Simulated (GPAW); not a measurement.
# Optical spectrum of MoS2, level by level, part 2 of 2

Aim: to see which settings the spectrum of MoS2 depends on, and what each costs.

GPAW 26.7.0; DFT, LDA, plane-wave PAW (GPAW data sets), scalar-relativistic, RPA, optical limit.

So far, electronic dielectric constant ε∞, mean over x, y and z (by symmetry where fewer were run): step 4 (dielectric function, RPA) 11.2.

## 8. Local-field cutoff, 130 eV

Local fields come from the short-wavelength part of the response; the cutoff sets how many plane waves describe it.

This step: DFT, LDA, plane-wave PAW (GPAW data sets), scalar-relativistic, RPA, optical limit (GPAW 26.7.0).

File df.py:

```python
from gpaw.response.df import DielectricFunction

df = DielectricFunction('full.gpw', frequencies={'type': 'nonlinear', 'domega0': 0.03, 'omega2': 8},
                        ecut=130,
                        eta=0.1,
                        nbands=40,
                        txt='df.txt')
for direction in ['z']:
    df.get_dielectric_function(xc='RPA', direction=direction, filename=f'df_{direction}.csv')
```

Launch:

```
$ OMP_NUM_THREADS=1 python df.py
```

Numbers of over 12 decimals in the logs are rounded to 6 here.

The log of the run:

```text
Using integrator: PointIntegrator
NonLinearFrequencyDescriptor(from 0.000 to 90.926 eV, 532 points)
Nonperiodic BCs:  [False False False]
Using integrator: PointIntegrator
NonLinearFrequencyDescriptor(from 0.000 to 90.926 eV, 532 points)
Nonperiodic BCs:  [False False False]

Calculating chi0 body with:
    Ground state adapter containing:
    Number of spins: 1
    Number of kpoints: 5832
    Number of irreducible kpoints: 580
    Number of completely occupied states: 13
    Number of partially occupied states: 13

    Linear response parametrization:
    q_c: [0.0, 0.0, 0.0]
[...]
Calculating chi0 optical extensions with:
    Ground state adapter containing:
    Number of spins: 1
    Number of kpoints: 5832
    Number of irreducible kpoints: 580
    Number of completely occupied states: 13
    Number of partially occupied states: 13

    Linear response parametrization:
    Number of frequency points: 532
    Planewave cutoff: 130.0
    Number of bands: 40
    Number of planewaves: 167
    Broadening (eta): 0.1
Integrating chi0 head and wings.

Symmetries of q_c:
    Direct symmetries (Uq -> q): 6
    Indirect symmetries (TUq -> q): 6
In total 12 allowed symmetries.

580 groups of equivalent kpoints. 90.054870% reduction.

Integral kind: spectral function wings
```

Wall time 2.4 min (1 thread of Intel Xeon 6975P-C (Granite Rapids), shared host); peak memory 1 GiB.

Numbers from this step:

| Item | Value |
| --- | --- |
| main peak of Im epsilon, E along z | 9.960 eV |
| electronic dielectric constant ε∞ along z | 6.054 |

The Im ε has structure finer than the step of the table below, so its rows give means over 1 eV, whole bins alone (the curve runs from 0 to 19.9 eV). Peaks (eV: height): base run 2.5: 5.69, 4.9: 3.50, 9.3: 6.18; local-field cutoff, 130 eV 2.5: 5.63, 4.9: 3.48, 10.0: 6.18.

The runs together. Table of Im ε by photon energy; means over each step:

```tsv
photon energy (eV)	base run	local-field cutoff, 130 eV
1	0.0742	0.0735
2	1.48	1.46
3	4.04	4.03
4	2.96	2.94
5	3.02	3.00
6	2.96	2.93
7	2.84	2.82
8	3.38	3.36
9	5.00	4.96
10	5.93	5.94
11	5.46	5.48
12	4.89	4.91
13	3.18	3.18
14	2.80	2.78
15	1.84	1.84
16	1.68	1.68
17	1.52	1.52
18	1.25	1.25
19	0.854	0.856
```

ε∞ along z goes from 6.08 to 6.05 and the main peak along z, at 9.27 eV before, now lies at 9.96 eV, at about the same cost with the bands' step included (this step alone took 2.4 min, against 2.4 min). The two runs hold different numbers of directions, so their times don't compare closely.

## 9. Coarser mesh, 12×12×12

The spectrum is a sum over the zone, so the mesh is the first thing to converge.

This step: DFT, LDA, plane-wave PAW (GPAW data sets), scalar-relativistic, bands at fixed density (GPAW 26.7.0).

File nscf.py:

```python
from ase.dft.bandgap import bandgap
from gpaw import GPAW, FermiDirac

calc = GPAW('gs.gpw').fixed_density(kpts={'size': (12, 12, 12), 'gamma': True}, nbands=46, convergence={'bands': 40},
                                    occupations=FermiDirac(0.001), txt='nscf.txt')
print('gap (eV)', bandgap(calc, output=None)[0])
print('direct gap (eV)', bandgap(calc, direct=True, output=None)[0])
print('top band over the Fermi level (eV)', min(calc.get_eigenvalues(kpt=k)[39] for k in range(len(calc.get_ibz_k_points()))) - calc.get_fermi_level())
calc.write('full.gpw', mode='all')
```

Launch:

```
$ OMP_NUM_THREADS=1 python nscf.py
```

The log of the run:

```text
Diagonalizing LCAO Hamiltonian
Converting LCAO to pw mode
convergence criteria:
- Maximum integral of absolute [eigenst]ate change: 4e-08 eV^2 / valence electron
maximum number of iterations: 150

SCF iterations
|iter     |      energy | eigst |  dens |
|iter:   1||             | +3.34 |       |
|iter:   2||             | +2.02 |       |
|iter:   3||             | +1.10 |       |
[...]
|iter:  12||             | -6.72 |       |
|iter:  13||             | -7.30 |       |
|iter:  14||             | -7.76c|       |
SCF steps: 14
  __  _  _
 | _ |_)|_||  |
 |__||  | ||/\| - 26.7.0

Versions:
  Python: 3.12.14
  ASE:    3.29.0
  Numpy:  2.5.5
  Scipy:  1.18.1
  Libxc:  7.0.0

Input parameters:
  mode=PW(ecut=450.000000),
  convergence={'bands': 40},
  gpts=array([32, 32, 32]),
  kpts=MonkhorstPack(size=(12, 12, 12), gamma=True),
  maxiter=150,
  nbands=46,
  occupations=Occupations(name='fermi-dirac', width=0.001, fixmagmom=False),
  parallel={},
  xc=XC(name='LDA')

--- standard output ---
gap (eV) 0.862953
direct gap (eV) 1.693148
top band over the Fermi level (eV) 26.307476
```

Elapsed: 3.2 min, on 1 thread; peak memory 0.41 GiB.

Against step 3 (now k-mesh 12×12×12), the gap on the k-mesh stays at 0.86 eV.

## 10. Dielectric function on the coarser mesh, 12×12×12

A change of the response mesh tests the sum over the zone.

This step: DFT, LDA, plane-wave PAW (GPAW data sets), scalar-relativistic, RPA, optical limit (GPAW 26.7.0).

File df.py:

```python
from gpaw.response.df import DielectricFunction

df = DielectricFunction('full.gpw', frequencies={'type': 'nonlinear', 'domega0': 0.03, 'omega2': 8},
                        ecut=80,
                        eta=0.1,
                        nbands=40,
                        txt='df.txt')
for direction in ['x']:
    df.get_dielectric_function(xc='RPA', direction=direction, filename=f'df_{direction}.csv')
```

Launch:

```
$ OMP_NUM_THREADS=1 python df.py
```

The log of the run:

```text
Using integrator: PointIntegrator
NonLinearFrequencyDescriptor(from 0.000 to 90.926 eV, 532 points)
Nonperiodic BCs:  [False False False]
Using integrator: PointIntegrator
NonLinearFrequencyDescriptor(from 0.000 to 90.926 eV, 532 points)
Nonperiodic BCs:  [False False False]

Calculating chi0 body with:
    Ground state adapter containing:
    Number of spins: 1
    Number of kpoints: 1728
    Number of irreducible kpoints: 189
    Number of completely occupied states: 13
    Number of partially occupied states: 13

    Linear response parametrization:
    q_c: [0.0, 0.0, 0.0]
[...]
Calculating chi0 optical extensions with:
    Ground state adapter containing:
    Number of spins: 1
    Number of kpoints: 1728
    Number of irreducible kpoints: 189
    Number of completely occupied states: 13
    Number of partially occupied states: 13

    Linear response parametrization:
    Number of frequency points: 532
    Planewave cutoff: 80.0
    Number of bands: 40
    Number of planewaves: 87
    Broadening (eta): 0.1
Integrating chi0 head and wings.

Symmetries of q_c:
    Direct symmetries (Uq -> q): 6
    Indirect symmetries (TUq -> q): 6
In total 12 allowed symmetries.

189 groups of equivalent kpoints. 89.0625% reduction.

Integral kind: spectral function wings
```

Run time: 46 s. Hardware: 1 thread; peak memory 0.46 GiB.

Numbers from this step:

- electronic dielectric constant ε∞ along x: 13.76
- main peak of Im epsilon, first axis: 2.960 eV

The runs together. Table of Im ε by photon energy; read off at these points:

```tsv
photon energy (eV)	base run	dielectric function on the coarser mesh, 12×12×12
0.00	0	0
0.50	0.124	0.126
1.00	0.323	0.330
1.50	1.09	1.30
2.00	5.76	3.92
2.50	14.1	13.8
3.00	25.6	25.9
3.50	16.5	15.2
4.00	13.7	12.8
4.50	13.9	13.7
5.00	10.5	11.0
5.50	6.93	7.49
6.00	6.84	6.82
6.50	7.04	6.67
7.00	4.91	4.92
7.50	3.53	3.51
8.00	3.10	3.00
8.50	2.11	2.06
9.00	2.52	2.69
9.50	3.45	2.83
10.00	4.07	4.39
10.17	4.37	3.70
10.50	4.01	3.90
11.00	3.64	3.70
11.50	3.36	3.20
12.00	3.09	3.08
12.50	2.51	2.52
13.00	2.15	2.17
13.50	2.01	2.09
14.00	1.73	1.74
14.50	1.83	1.81
15.00	1.54	1.50
15.50	1.26	1.31
16.00	1.11	1.10
16.50	0.875	0.855
17.00	0.836	0.854
17.50	0.946	0.949
18.00	0.903	0.917
18.50	0.895	0.872
19.00	0.773	0.781
19.50	0.723	0.720
```

ε∞ along x hardly moves (13.75 to 13.76) and the main peak stays at 2.96 eV, in 33 % of the base run's time with the bands' step included (this step alone took 46 s, against 2.4 min). The two runs hold different numbers of directions, so their times don't compare closely.

## 11. Cost and result

Missteps, static runs and runs along another axis are left out of this table.

Times include the step that made the bands; memory is that of the last step alone.

Times are for 1 thread of Intel Xeon 6975P-C (Granite Rapids), shared host. Results by setting:

```tsv
no.	run	electronic dielectric constant ε∞ along x	main peak of Im epsilon, first axis (eV)	time	memory (GiB)
1	dielectric function, RPA	13.75	2.963	12 min	0.5
2	bootstrap kernel with scissors of 0.5 eV	13.12	3.394	12 min	0.51
3	long-range kernel, α = 0.1 with scissors of 1.5 eV	10.94	4.376	12 min	0.51
4	dielectric function on the coarser mesh, 12×12×12	13.76	2.960	4 min	0.46
```

## 12. Summary of results

```
electronic dielectric constant ε∞, mean over x, y and z (by symmetry where fewer were run) (RPA) : 11.2
main peak of Im epsilon, first axis                                                              : 2.96 eV
```

**Reading.** ε∞, missteps apart, moves most in “long-range kernel, α = 0.1 with scissors of 1.5 eV, E ∥ x” (-20 %) and “bootstrap kernel with scissors of 0.5 eV, E ∥ x” (-5 %). It changes by under 1 % in “local-field cutoff, 130 eV, E ∥ z” and “dielectric function on the coarser mesh, 12×12×12, E ∥ x”. On the mesh the gap is 0.86 eV and the least direct gap 1.69 eV, so on this mesh the band edges lie at different points. Across the runs of step 11 the electronic dielectric constant ε∞ along x runs from 10.9 (long-range kernel, α = 0.1 with scissors of 1.5 eV) to 13.8 (dielectric function on the coarser mesh, 12×12×12), while the wall time spans a factor of 3.0. In the base spectrum excitons and phonon-assisted transitions are missing; LDA gaps are as a rule too small, which pulls the onset down and ε∞ up. Long-range and bootstrap kernels model the attraction of electron and hole only roughly. The sum runs over mesh points, so small or evenly spaced maxima can still be ripples of the mesh. In this version of GPAW the matrix elements of the optical limit are incomplete, which can lower ε − 1 by up to a tenth where first-row anions or d states rule, and shift it by more in d metals.

[Machine, clock and banner lines and Python warnings are left out of the logs.]

[Logs are printed without paths, hosts, clocks, repeated set-up lines and the standing remarks that a program may print on its own settings, such as how far it seeks lower states.]

[Hosts, paths, dates, database ids (printed as entryN), source tags and the programs' standing remarks are cut or masked in the printed files.]
